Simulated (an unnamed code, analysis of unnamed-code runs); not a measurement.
Computed results, one entry a study.

### Spin states of V_Na in Na2MoO4 (Fd-3m)

The cell holds 55 atoms: 15 Na, 8 Mo and 32 O. Its edges and angles: a = 9.086 Å, b = 9.086 Å, c = 9.086 Å, α = 90.0°, β = 90.0°, γ = 90.0°. It derives from Na2MoO4 (space group Fd-3m). Nearest the centre at fractional (0.375, 0.625, 0.875): O33 at 2.51 Å, O24 at 2.51 Å, O53 at 2.51 Å, O49 at 2.51 Å, O29 at 2.51 Å, O43 at 2.51 Å, Na2 at 3.08 Å, Na6 at 3.08 Å.

| Property | Result |
| --- | --- |
| method | plane-wave PAW DFT, PBEsol; single point of a defect supercell from a chosen pattern of moments, total moment held; PAW set soft_1 (and 1 further level or step) |
| program | unnamed code and analysis of the unnamed code runs 0.2.0 |
| settings of one run | cutoff 420 eV, 1×1×1 k-mesh, smearing width 0.01 eV, host energy dense -1442.43 eV/atom, host miss at planned k 0.00271127 eV/atom, planned k 1x1x1 Gamma-centred, pattern (1, 1, 1, 0), neighbours (32, 23, 52, 48), PAW set soft 1, cell from the host's, relaxed in a run of its own |
| cost | 6 runs, 2.3 min in all on 4 threads of Arm Neoverse V1, shared host (the runs of this entry) |
| notes | The run is spin-polarised, with a total moment of 3.00 μB a cell (absolute 3.08). One k-point samples the zone, so gaps and level spacings can miss the band edges. What this leaves open: sampling at the zone centre alone can move energies of charged and open-shell states by tenths of an eV or more in cells of this size; PBEsol makes the gap too small and tends to spread out bound carriers. |
| lowest total moment (PBEsol) | 1 μB |
| next total moment (PBEsol) | 3 μB, 4.470 eV higher |

Under PBEsol the 6 starts end in 2 distinct energies; a total of 1 μB lies lowest, 4.470 eV under 3 μB. In the lowest state the spheres of these neighbours hold 0.16 of the 1 μB, so most of the spin lies outside them or farther off.

[Hosts, paths, dates, database ids (printed as entryN), source tags and the programs' standing remarks are cut or masked in the printed files.]
